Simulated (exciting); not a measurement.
Consider Ba2ZrO4, space group I4/mmm.

```xyz
7
Lattice="-2.1023 2.1023 6.7935 2.1023 -2.1023 6.7935 2.1023 2.1023 -6.7935" Properties=species:S:1:pos:R:3 pbc="T T T"
Ba    0.0000    0.0000    8.7989
Ba    0.0000    0.0000    4.7881
Zr    0.0000    0.0000    0.0000
O     2.1023    0.0000    0.0000
O     0.0000    2.1023    0.0000
O     0.0000    0.0000   11.2500
O     0.0000    0.0000    2.3370
```

Absorber: atom 1, with 1 O at 2.45 Å, 4 O at 2.91 Å and 4 O at 2.99 Å (9-fold, site symmetry 4mm). Method: exciting, all-electron LAPW+lo, LDA, exchange and screened direct term (singlet BSE), 2×2×3 shifted k points, 70 conduction bands, |G+q| up to 3 bohr⁻¹ (2 in the exchange term), full RPA screening with nempty = 103, Lorentzian half width 1.66 eV.

Question: What does the Ba L₃ spectrum look like, and is there a bound core exciton?

Bound core exciton? Undecided on this mesh: the first bright state (over 5 % of the brightest) lies at -0.26 eV from the Kohn–Sham onset and at -0.60 eV from the lowest bare transition of its own mesh; weaker or dark states reach down to -5.36 eV. Maxima (height): 1.5 eV (1.00) and 19.3 eV (0.29).

Energy from the Kohn–Sham onset, core level to the lowest empty state found on the meshes used; Im ε in relative units:

| E (eV) | Im ε |
| --- | --- |
| -11.0 | 0.03 |
| -10.5 | 0.03 |
| -10.0 | 0.03 |
| -9.5 | 0.03 |
| -9.0 | 0.04 |
| -8.5 | 0.04 |
| -8.0 | 0.04 |
| -7.5 | 0.05 |
| -7.0 | 0.05 |
| -6.5 | 0.06 |
| -6.0 | 0.07 |
| -5.5 | 0.08 |
| -5.0 | 0.09 |
| -4.5 | 0.10 |
| -4.0 | 0.12 |
| -3.5 | 0.14 |
| -3.0 | 0.17 |
| -2.5 | 0.21 |
| -2.0 | 0.27 |
| -1.5 | 0.34 |
| -1.0 | 0.45 |
| -0.5 | 0.58 |
| 0.0 | 0.72 |
| 0.5 | 0.86 |
| 1.0 | 0.96 |
| 1.5 | 1.00 |
| 2.0 | 0.97 |
| 2.5 | 0.88 |
| 3.0 | 0.78 |
| 3.5 | 0.68 |
| 4.0 | 0.60 |
| 4.5 | 0.53 |
| 5.0 | 0.47 |
| 5.5 | 0.43 |
| 6.0 | 0.39 |
| 6.5 | 0.36 |
| 7.0 | 0.33 |
| 7.5 | 0.31 |
| 8.0 | 0.28 |
| 8.5 | 0.26 |
| 9.0 | 0.25 |
| 9.5 | 0.24 |
| 10.0 | 0.24 |
| 10.5 | 0.24 |
| 11.0 | 0.25 |
| 11.5 | 0.25 |
| 12.0 | 0.26 |
| 12.5 | 0.26 |
| 13.0 | 0.26 |
| 13.5 | 0.26 |
| 14.0 | 0.26 |
| 14.5 | 0.26 |
| 15.0 | 0.26 |
| 15.5 | 0.26 |
| 16.0 | 0.27 |
| 16.5 | 0.27 |
| 17.0 | 0.27 |
| 17.5 | 0.28 |
| 18.0 | 0.28 |
| 18.5 | 0.29 |
| 19.0 | 0.29 |
| 19.5 | 0.29 |
| 20.0 | 0.29 |
| 20.5 | 0.28 |
| 21.0 | 0.27 |
| 21.5 | 0.26 |
| 22.0 | 0.24 |
| 22.5 | 0.23 |
| 23.0 | 0.22 |
| 23.5 | 0.21 |
| 24.0 | 0.20 |

Binding energies aren't converged on 12 k points, and fine structure above the first lines is partly noise of the mesh. Exchange and the short-range direct term aren't converged in the kernel cutoff. The zero comes from the unshifted 3×3×4 ground-state mesh; it is exact only where the band minimum lies on that mesh. The conduction states carry no spin here, so the exchange coupling to the spinor core hole is only partly held. This core level is treated alone, with no coupling to its spin–orbit partner. The Kohn–Sham onset, 5151 eV, is no photon energy (tabulated edge of the element: 5247 eV): the scale needs a rigid shift. No quasiparticle correction widens the gap or stretches the bands. Vibrations and energy-dependent lifetimes are left out. The structure is a published determination, not relaxed.

Wall times in the study that this comes from, which may hold more runs than are used here (exciting, LDA, LAPW, Ba2ZrO4, 7 atoms), on shared hosts:

| run | k-mesh | empty bands | hardware | runs | wall time |
| --- | --- | --- | --- | --- | --- |
| SCF | 3×3×4 | – | 4 MPI ranks of Arm Neoverse V1 | 2 | 2.7 to 2.9 min each |
| core-level BSE | 2×2×3 | 70 | 4 MPI ranks of Arm Neoverse V1 | 1 | 21 min |
| independent-particle core spectrum, from stored matrix elements | 2×2×3 | 70 | 4 threads of Arm Neoverse V1 | 1 | 3 s |
| core-level BSE without the direct term, from stored matrix elements | 2×2×3 | 70 | 4 threads of Arm Neoverse V1 | 1 | 21 s |

Each time is that of one step. Some steps read the files of earlier runs, which need not all be listed here.

[Banner, clock and machine lines of the logs are left out without a mark of their own.]

[Logs are printed without paths, hosts, clocks, repeated set-up lines and the standing remarks that a program may print on its own settings, such as how far it seeks lower states.]

[Hosts, paths, dates, database ids (printed as entryN), source tags and the programs' standing remarks are cut or masked in the printed files.]
